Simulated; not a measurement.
**MgF2 (P4_2/mnm): Cu_i (void), q = 0**

Aim: the structure, spin and electronic states of Cu_i (void) in MgF2 (P4_2/mnm) with charge 0. The model is a cell of 72 host atoms with 1 Cu put in.

Main program and level: unnamed code; plane-wave PAW DFT, PBEsol; relaxation and single points of a defect supercell.

### 1. The structure

The cell holds 73 atoms: 24 Mg, 48 F and 1 Cu. Its edges and angles: a = 9.279 Å, b = 9.279 Å, c = 9.191 Å, α = 90.0°, β = 90.0°, γ = 90.0°. It derives from MgF2 (space group P4_2/mnm). Nearest the centre at fractional (0.000, 0.250, 0.250): Cu73 at 0.00 Å, F6 at 1.84 Å, F45 at 1.84 Å, F40 at 1.84 Å, F11 at 1.84 Å, Mg26 at 2.44 Å, Mg8 at 2.44 Å, Mg37 at 2.44 Å.

Structure file:

```xyz
73
Lattice="9.2787 0.0000 0.0000 0.0000 9.2787 0.0000 0.0000 0.0000 9.1909" Properties=species:S:1:pos:R:3 pbc="T T T"
Mg    2.3197    2.3197    1.5318
Mg    0.0000    0.0000    0.0000
F     3.2315    3.2315    0.0000
F     3.7276    0.9118    1.5318
F     1.4079    1.4079    0.0000
F     0.9118    3.7276    1.5318
Mg    2.3197    2.3197    4.5955
Mg    0.0000    0.0000    3.0636
F     3.2315    3.2315    3.0636
F     3.7276    0.9118    4.5955
F     1.4079    1.4079    3.0636
F     0.9118    3.7276    4.5955
Mg    2.3197    2.3197    7.6591
Mg    0.0000    0.0000    6.1273
F     3.2315    3.2315    6.1273
F     3.7276    0.9118    7.6591
F     1.4079    1.4079    6.1273
F     0.9118    3.7276    7.6591
Mg    2.3197    6.9591    1.5318
Mg    0.0000    4.6394    0.0000
F     3.2315    7.8709    0.0000
F     3.7276    5.5512    1.5318
F     1.4079    6.0472    0.0000
F     0.9118    8.3669    1.5318
Mg    2.3197    6.9591    4.5955
Mg    0.0000    4.6394    3.0636
F     3.2315    7.8709    3.0636
F     3.7276    5.5512    4.5955
F     1.4079    6.0472    3.0636
F     0.9118    8.3669    4.5955
Mg    2.3197    6.9591    7.6591
Mg    0.0000    4.6394    6.1273
F     3.2315    7.8709    6.1273
F     3.7276    5.5512    7.6591
F     1.4079    6.0472    6.1273
F     0.9118    8.3669    7.6591
Mg    6.9591    2.3197    1.5318
Mg    4.6394    0.0000    0.0000
F     7.8709    3.2315    0.0000
F     8.3669    0.9118    1.5318
F     6.0472    1.4079    0.0000
F     5.5512    3.7276    1.5318
Mg    6.9591    2.3197    4.5955
Mg    4.6394    0.0000    3.0636
F     7.8709    3.2315    3.0636
F     8.3669    0.9118    4.5955
F     6.0472    1.4079    3.0636
F     5.5512    3.7276    4.5955
Mg    6.9591    2.3197    7.6591
Mg    4.6394    0.0000    6.1273
F     7.8709    3.2315    6.1273
F     8.3669    0.9118    7.6591
F     6.0472    1.4079    6.1273
F     5.5512    3.7276    7.6591
Mg    6.9591    6.9591    1.5318
Mg    4.6394    4.6394    0.0000
F     7.8709    7.8709    0.0000
F     8.3669    5.5512    1.5318
F     6.0472    6.0472    0.0000
F     5.5512    8.3669    1.5318
Mg    6.9591    6.9591    4.5955
Mg    4.6394    4.6394    3.0636
F     7.8709    7.8709    3.0636
F     8.3669    5.5512    4.5955
F     6.0472    6.0472    3.0636
F     5.5512    8.3669    4.5955
Mg    6.9591    6.9591    7.6591
Mg    4.6394    4.6394    6.1273
F     7.8709    7.8709    6.1273
F     8.3669    5.5512    7.6591
F     6.0472    6.0472    6.1273
F     5.5512    8.3669    7.6591
Cu    0.0000    2.3197    2.2977
```

The host's dielectric constants go in as inputs: (2.03, 2.03, 2.06) for the electrons alone, (5.73, 5.73, 4.84) with the ions, from a response run on this crystal (DFPT, PBEsol) at that run's own cell.

The cell's shortest repeat is 9.2 Å.

Spin is on, and the cell's moment is fixed at 1 μB.

### 2. Geometry, PBEsol

Random displacements of about 0.05 Å break the site symmetry at the start, so that the relaxation can reach a distorted minimum if there is one. Forces are taken at one point at (¼, ¼, ¼). The electron count is odd, so at least one spin is unpaired; this run locks the moment at 1 μB.

q0_M1.relax/input.yaml

```yaml
crystal:
  lattice:
    - [4.63936861, 0.0, 0.0]
    - [0.0, 4.63936861, 0.0]
    - [0.0, 0.0, 3.06364118]
  atoms:
    - { symbol: Mg, position: [0.5, 0.5, 0.5] }
    - { symbol: Mg, position: [0.0, 0.0, 0.0] }
    - { symbol: F, position: [0.69653738, 0.69653738, 0.0] }
    - { symbol: F, position: [0.80346262, 0.19653738, 0.5] }
    - { symbol: F, position: [0.30346262, 0.30346262, 0.0] }
    - { symbol: F, position: [0.19653738, 0.80346262, 0.5] }
  supercell: [2, 2, 3]
  defects: [{ interstitial: { symbol: Cu, position: [0.0, 0.25, 0.25] } }]
basis:
  ecutwfc: 420
  xc_grid: 2
hamiltonian:
  xc: pbesol
  pseudopotentials: { kind: paw, paw: { folder: soft_1 }, xc_functional: pbe }
kpoints:
  mp_grid: { grid: [1, 1, 1], shift: [0.25, 0.25, 0.25] }
magnetization:
  spin_polarized: true
  initial_magnetization: 1
  spin_locking: { lock_magnetization: hard }
scf:
  occupations: { method: fixed }
  max_iter: 80
output:
  forces: true
  charged_corrections: { epsilon: [2.03, 2.03, 2.06], static_epsilon: [5.73, 5.73, 4.84] }
relax:
  f_tol: 0.02
  max_steps: 80
  random_displacement: { amplitude: 0.05, seed: 319 }
checkpoint:
  write: "../q0_M1.relax.run"
  compress: false
  write_wavefunctions: true
  write_every: 100000
```

Command:

```
$ dft run input.yaml --threads 4 --pin off --max-ram 7536MiB --backend cpu --events-out ev --progress --plain --runs-dir out
```

Numbers of over 12 decimals in the logs are rounded to 6 here.

The program printed:

```text
[... repeated set-up lines and file paths are left out, and long positions are rounded to six places ...]
Engine: dft, aarch64-unknown-linux-gnu
Pseudopotentials: kind: paw
Pseudopotential: Mg, paw, valence charge 10, recommended cutoff 420 eV (normal), soft_1/Mg.paw
Pseudopotential: F, paw, valence charge 7, recommended cutoff 420 eV (normal), soft_1/F.paw
Pseudopotential: Cu, paw, valence charge 19, recommended cutoff 420 eV (normal), soft_1/Cu.paw
Functional definition: PBEsol
  exchange = pbesol_x
  correlation = pbesol_c
Crystal: 73 atoms, lattice volume = 791.292 Å³
Basis set: ecut = 420 eV, 15483 PW (Γ), exchange–correlation on 128×128×128 points (8 copies of the dense FFT grid, shifted against one another)
Bands: 371, of which v1, the nominal top of the filled ones, is band 298 counted from 1 (297 counted from 0)
Symmetry: 1 space group operations
k-points: 1
Non-local potential: Mg, projectors of the file, l = 0: 3, l = 1: 2, l = 2: 1
Non-local potential: F, projectors of the file, l = 0: 2, l = 1: 2, l = 2: 1
Non-local potential: Cu, projectors of the file, l = 0: 3, l = 1: 2, l = 2: 3, l = 3: 1
PAW form: soft (Blöchl's): semilocal exchange-correlation on the pseudo side does not see the compensation charge
PAW frozen core: Mg, regenerated for the run's functional, and the local potential with it (the file was generated under x = pbe(κ = 0.804, μ = 0.219515), c = pbe(β = 0.066725))
PAW frozen core: F, regenerated for the run's functional, and the local potential with it (the file was generated under x = pbe(κ = 0.804, μ = 0.219515), c = pbe(β = 0.066725))
PAW frozen core: Cu, regenerated for the run's functional, and the local potential with it (the file was generated under x = pbe(κ = 0.804, μ = 0.219515), c = pbe(β = 0.066725))
PAW one-centre angular grid: Mg, 110 points (default); XC on 64 Gauss nodes
PAW one-centre angular grid: F, 110 points (default); XC on 64 Gauss nodes
PAW one-centre angular grid: Cu, 590 points (default); XC on 64 Gauss nodes
Initial density: superposition of atomic densities (chi_scale 0.1, normalization cell, long waves kept (reshape's long-wave potential 0.85 eV rms))
Starting moments: Σ|m| = 1 μB on 73 of 73 sites
Initial wavefunctions: pseudopotential atomic-orbital guess
Functional: x = pbesol(κ = 0.804, μ = 0.123457), c = pbesol(β = 0.046)
SCF iter   1: F=—  HF=-91052.717965 eV  |F-HF|=—  |Δ(HF+E_count)|=         —  Δρ=7.11e-2 (↑7.09e-2 ↓7.11e-2)  dr2=1.24e2  dr2_m=1.62e-1  M=1.000 μB ∫|m|=1.046 μB  β_m=0.30  ethr=3.10e-3  ⟨swp⟩=5.0  Hψ=2906  notcnv=0  defer=140
preconditioner: auto → Resta (q_TF=auto, 2.602 Å⁻¹)  ε∞=3.1  [insulator: Δε(μ)=2.163 eV  Ē_g=17.932 eV  n_scr=250 (ndim 8)  ℏωp=26.0 eV  f_vac=0.006  ε∞_Penn≈3.1]
spin=Collinear: Resta preconditioning applied to the charge; magnetization (m = ρ↑ − ρ↓) channel mixes plain (no charge-response kernel on spin).
SCF iter   2: F=—  HF=-91023.058942 eV  |F-HF|=—  |Δ(HF+E_count)|=    2.97e1  Δρ=3.71e-2 (↑3.62e-2 ↓3.71e-2)  dr2=4.10e1  dr2_m=5.02e-2  M=1.000 μB ∫|m|=1.010 μB  β_m=0.45  ethr=3.10e-3  ⟨swp⟩=3.5  Hψ=1409  notcnv=0  defer=141
SCF iter   3: F=—  HF=-91011.568619 eV  |F-HF|=—  |Δ(HF+E_count)|=    1.15e1  Δρ=1.29e-2 (↑1.24e-2 ↓1.29e-2)  dr2=5.92e0  dr2_m=4.07e-3  M=1.000 μB ∫|m|=1.018 μB  β_m=0.53  ethr=3.10e-3  ⟨swp⟩=3.0  Hψ=1349  notcnv=0  defer=142
SCF iter   4: F=—  HF=-91010.768804 eV  |F-HF|=—  |Δ(HF+E_count)|=   8.00e-1  Δρ=7.26e-3 (↑7.26e-3 ↓6.54e-3)  dr2=1.17e0  dr2_m=9.27e-3  M=1.000 μB ∫|m|=1.051 μB  β_m=0.77  ethr=9.94e-4  ⟨swp⟩=2.0  Hψ=1104  notcnv=0  defer=137
SCF iter   5: F=—  HF=-91011.114632 eV  |F-HF|=—  |Δ(HF+E_count)|=   3.46e-1  Δρ=8.90e-3 (↑8.90e-3 ↓7.97e-3)  dr2=1.27e0  dr2_m=2.89e-3  M=1.000 μB ∫|m|=1.032 μB  β_m=0.59  ethr=1.97e-4  ⟨swp⟩=3.5  Hψ=1407  notcnv=0  defer=142
SCF iter   6: F=—  HF=-91010.692241 eV  |F-HF|=—  |Δ(HF+E_count)|=   4.22e-1  Δρ=9.22e-4 (↑6.88e-4 ↓9.22e-4)  dr2=1.57e-2  dr2_m=6.90e-4  M=1.000 μB ∫|m|=1.039 μB  β_m=0.63  ethr=1.97e-4  ⟨swp⟩=3.0  Hψ=1403  notcnv=0  defer=143
SCF iter   7: F=—  HF=-91010.699053 eV  |F-HF|=—  |Δ(HF+E_count)|=   6.81e-3  Δρ=7.08e-4 (↑7.08e-4 ↓4.85e-4)  dr2=6.64e-3  dr2_m=1.55e-4  M=1.000 μB ∫|m|=1.038 μB  β_m=0.82  ethr=2.64e-6  ⟨swp⟩=2.0  Hψ=1395  notcnv=0  defer=143
SCF iter   8: F=—  HF=-91010.705633 eV  |F-HF|=—  |Δ(HF+E_count)|=   6.58e-3  Δρ=2.87e-4 (↑2.87e-4 ↓2.55e-4)  dr2=1.51e-3  dr2_m=2.91e-5  M=1.000 μB ∫|m|=1.038 μB  β_m=0.73  ethr=1.12e-6  ⟨swp⟩=2.5  Hψ=1207  notcnv=0  defer=143
SCF iter   9: F=—  HF=-91010.705408 eV  |F-HF|=—  |Δ(HF+E_count)|=   2.25e-4  Δρ=6.53e-5 (↑6.53e-5 ↓5.54e-5)  dr2=8.98e-5  dr2_m=6.77e-6  M=1.000 μB ∫|m|=1.037 μB  β_m=0.80  ethr=2.53e-7  ⟨swp⟩=2.0  Hψ=1003  notcnv=0  defer=143
SCF iter  10: F=—  HF=-91010.705470 eV  |F-HF|=—  |Δ(HF+E_count)|=   6.25e-5  Δρ=2.02e-5 (↑2.02e-5 ↓1.95e-5)  dr2=7.55e-6  dr2_m=7.03e-8  M=1.000 μB ∫|m|=1.037 μB  β_m=0.80  ethr=1.68e-9  ⟨swp⟩=2.0  Hψ=2346  notcnv=0
SCF iter  11: F=-91010.705475 eV  HF=-91010.705475 eV  |F-HF|=2.21e-7  |Δ(HF+E_count)|=   4.42e-6  Δρ=1.27e-5 (↑1.27e-5 ↓1.12e-5)  dr2=2.59e-6  dr2_m=2.66e-8  M=1.000 μB ∫|m|=1.037 μB  ethr=1.27e-9  ⟨swp⟩=4.0  Hψ=1942  notcnv=0
SCF 1 converged in 11 iterations: F = -91010.705475 eV  dr2 = 2.59e-6
  greatest PAW one-centre occupation: 1.000 electrons in one spin orbital (limit 2), on the Cu atom at site 72 (counted from 0), in its partial waves of l = 0
relax step   1: F+E_penalty+E_count = -91010.70547499 eV  Δ(F+E_penalty+E_count) = +0.000e0 eV  max|allowed force component| = 3.199e0 eV/Å  Δτ_max = 0.0000 Å  (11 SCF iters, dr2 threshold 1.00e-5 eV, accepted)
[... the SCF cycles and remarks between the steps are left out from here to the last step ...]
relax step   2: F+E_penalty+E_count = -91012.06553618 eV  Δ(F+E_penalty+E_count) = -1.360e0 eV  max|allowed force component| = 2.088e0 eV/Å  Δτ_max = 0.0804 Å  (6 SCF iters, dr2 threshold 1.00e-4 eV, accepted)
relax step   3: F+E_penalty+E_count = -91013.49354994 eV  Δ(F+E_penalty+E_count) = -1.428e0 eV  max|allowed force component| = 5.522e-1 eV/Å  Δτ_max = 0.2000 Å  (6 SCF iters, dr2 threshold 1.00e-4 eV, accepted)
relax step   4: F+E_penalty+E_count = -91013.64240642 eV  Δ(F+E_penalty+E_count) = -1.489e-1 eV  max|allowed force component| = 1.199e-1 eV/Å  Δτ_max = 0.1319 Å  (7 SCF iters, dr2 threshold 2.13e-5 eV, accepted)
relax step   5: F+E_penalty+E_count = -91013.65025618 eV  Δ(F+E_penalty+E_count) = -7.850e-3 eV  max|allowed force component| = 1.971e-2 eV/Å  Δτ_max = 0.0250 Å  (8 SCF iters, dr2 threshold 8.98e-7 eV, accepted)
iter 1 solved again at ethr=3.16e-12 eV; its pass at ethr=3.10e-3 eV (dr2=1.88e-8 eV) is discarded
SCF iter   1: F=—  HF=-91013.650256 eV  |F-HF|=—  |Δ(HF+E_count)|=         —  Δρ=1.03e-6 (↑1.02e-6 ↓1.03e-6)  dr2=1.90e-8  dr2_m=7.48e-11  M=1.000 μB ∫|m|=1.035 μB  β_m=0.30  ethr=3.16e-12  ⟨swp⟩=2.0  Hψ=2412  notcnv=0  defer=136
SCF iter   2: F=-91013.650256 eV  HF=-91013.650256 eV  |F-HF|=4.37e-11  |Δ(HF+E_count)|=   3.20e-9  Δρ=3.96e-7 (↑3.96e-7 ↓3.93e-7)  dr2=3.51e-9  dr2_m=4.72e-11  M=1.000 μB ∫|m|=1.035 μB  ethr=3.16e-12  ⟨swp⟩=2.0  Hψ=1345  notcnv=0
SCF 6 converged in 2 iterations: F = -91013.650256 eV  dr2 = 3.51e-9
relax step   6: F+E_penalty+E_count = -91013.65025618 eV  Δ(F+E_penalty+E_count) = -8.949e-9 eV  max|allowed force component| = 1.971e-2 eV/Å  Δτ_max = 0.0000 Å  (2 SCF iters, accepted)
NSCF: frozen V_eff on 1 k-points
the band table was solved once a step of the walk had ended and its energy, with any forces and stress, was formed, with the checks that follow a solve (3045 applications of the Hamiltonian). They found nothing against the state; [...]
SCF converged after 2 iterations
Magnetization: 1.0000 μB (298.0000 up, 297.0000 down)
Absolute magnetization: 1.0805 μB (∫|ρ↑−ρ↓|, with the PAW one-centre terms)
Spin contamination: 0.0021 ħ² per cell (⟨S²⟩ above its minimum at these occupations)
Per-site moments (μB) at R_I (Å): [(0.00585078, 0.804277), (0.00111715, 0.819746), (0.000950626, 0.812477), [... 70 left out ...]
Free energy (F): -91013.650256 eV
Harris-Foulkes:  -91013.650256 eV  (|F-HF|=4.37e-11)
Internal energy: -91013.650256 eV  (E = F + TS)
E sigma→0 (E₀):  -91013.650256 eV
Fermi energy:    8.110345 (↑ 8.110345, ↓ 6.208636) eV
--- Per-component energies (eV) ---
  E_band       = -10241.291462
  E_kinetic    = 11520.228213
  E_local      = -71953.848408  (includes V_loc(G=0)·N_el)
  E_nonlocal   = 9800.919333
  E_hartree    = 25662.816246
  E_xc         = -4377.039033
  E_vxc        = -5654.181182  (∫ρ·V_xc dr)
  E_paw        = -18268.708703  (= ΣΔE_a)
  E_vpaw       = -5280.072103  (= ΣTr[D̂ρ^β])
  E_aug_tail   = 0.030470  (compensation charges beyond the density's cutoff)
  E_ewald      = -43401.704521
  E_core_change = 3.656146  (= ΣΔE_core)
  E_smearing   = -0.000000  (= −TS)
  E_closure    = -0.000000  (closes the sum)
  Σ components = -91013.650256   (vs F -91013.650256, Δ=0.00e0)
--- Forces (eV/Å), atoms counted from 1 ---
  atom   1  Mg     0.00465812    -0.00363990    -0.00083814
  atom   2  Mg    -0.00076310     0.00464553     0.00532774
  [... 3 atoms left out ...]
  atom   6  F     -0.00266693     0.00261568    -0.00278722
  [... 1 atom left out ...]
  atom   8  Mg    -0.00209577    -0.00300715     0.00189870
  [... 2 atoms left out ...]
  atom  11  F      0.00281856     0.00303253     0.00090835
  atom  12  F      0.00574791     0.00888574     0.01970509
  [... 13 atoms left out ...]
  atom  26  Mg     0.00250039     0.00176252     0.00190423
  [... 10 atoms left out ...]
  atom  37  Mg    -0.00277753     0.00183197    -0.00101930
  [... 2 atoms left out ...]
  atom  40  F      0.00162000    -0.00191944    -0.00243397
  [... 4 atoms left out ...]
  atom  45  F     -0.00317032    -0.00178935     0.00125996
  [... 27 atoms left out ...]
  atom  73  Cu     0.00081405     0.00032428    -0.00531261
  max |Σ_I F_I| component: 2.54e-5 eV/Å
--- Band table (eV) ---
  k-point 0 ↑: bands = ["-103.6089", "-68.1054", "-68.1046", "-68.1045", [... 363 left out ...] "18.1059", "18.1638", "18.1875", "18.2325"]
  k-point 0 ↓: bands = ["-103.6389", "-68.0991", "-68.0983", "-68.0982", [... 363 left out ...] "18.1285", "18.1794", "18.2065", "18.2523"]
--- Relaxed structure (6 steps of the walk, 6 accepted, 0 SCFs on fresh bases) ---
  F+E_penalty+E_count = -91013.65025618 eV   max|allowed force component| = 1.971e-2 eV/Å
  atoms:
    - { symbol: Mg, position: [0.264940, 0.250785, 0.162733] }
    - { symbol: Mg, position: [-0.000235, -0.003792, -0.001889] }
    [... 3 atoms left out ...]
    - { symbol: F, position: [0.124386, 0.427625, 0.158230] }
    [... 1 atom left out ...]
    - { symbol: Mg, position: [0.000940, -0.015407, 0.337035] }
    [... 2 atoms left out ...]
    - { symbol: F, position: [0.177840, 0.125235, 0.341711] }
    - { symbol: F, position: [0.101067, 0.404898, 0.499328] }
    [... 13 atoms left out ...]
    - { symbol: Mg, position: [-0.000978, 0.515069, 0.337056] }
    [... 10 atoms left out ...]
    - { symbol: Mg, position: [0.735015, 0.248889, 0.162751] }
    [... 2 atoms left out ...]
    - { symbol: F, position: [0.875648, 0.071993, 0.158242] }
    [... 4 atoms left out ...]
    - { symbol: F, position: [0.822107, 0.374408, 0.341759] }
    [... 27 atoms left out ...]
    - { symbol: Cu, position: [-4.965258236873092e-5, 0.249838, 0.250646] }
```

Wall time 3.5 min (4 threads of Arm Neoverse V1, shared host); peak memory 3.3 GiB; 14 min of CPU time.

The steps of the relaxation:

```
step  energy less that of the first step (eV)  largest force component (eV/Å)
   1                                   0.0000                          3.1988
   2                                  -1.3601                          2.0880
   3                                  -2.7881                          0.5522
   4                                  -2.9369                          0.1199
   5                                  -2.9448                          0.0197
   6                                  -2.9448                          0.0197
```

The atoms that moved most (Å, from the sites as typed, ahead of the random displacement):

```
atom      dx      dy      dz  length
 F45  -0.243   0.244   0.078   0.353
 F11   0.242  -0.244   0.078   0.353
  F6   0.242   0.242  -0.077   0.351
 F40  -0.242  -0.242  -0.077   0.351
Mg26  -0.009   0.141   0.035   0.146
 Mg8   0.009  -0.141   0.035   0.146
Mg37  -0.139  -0.009  -0.035   0.144
 Mg1   0.139   0.009  -0.036   0.143
```

The largest force component ends at 0.0197 eV/Å, within the tolerance of 0.02 eV/Å. The energy fell by 2.94 eV, counted from the randomly displaced start.

Neighbours of Cu73 at the end:

```
atom  distance (Å)
 F45         2.182
 F11         2.182
 F40         2.185
  F6         2.185
Mg26         2.586
 Mg8         2.586
Mg37         2.588
 Mg1         2.588
```

(Part 1 of 2 ends here.)

[Logs are printed without paths, hosts, clocks, repeated set-up lines and the standing remarks that a program may print on its own settings, such as how far it seeks lower states.]

[Hosts, paths, dates, database ids (printed as entryN), source tags and the programs' standing remarks are cut or masked in the printed files.]

[A defect's name tells the site on which it was built; relaxed atoms can leave that site.]

[For some hosts the program warned that the k-mesh of the response run may be too coarse for force constants and the static dielectric constant; such warnings are not shown here.]
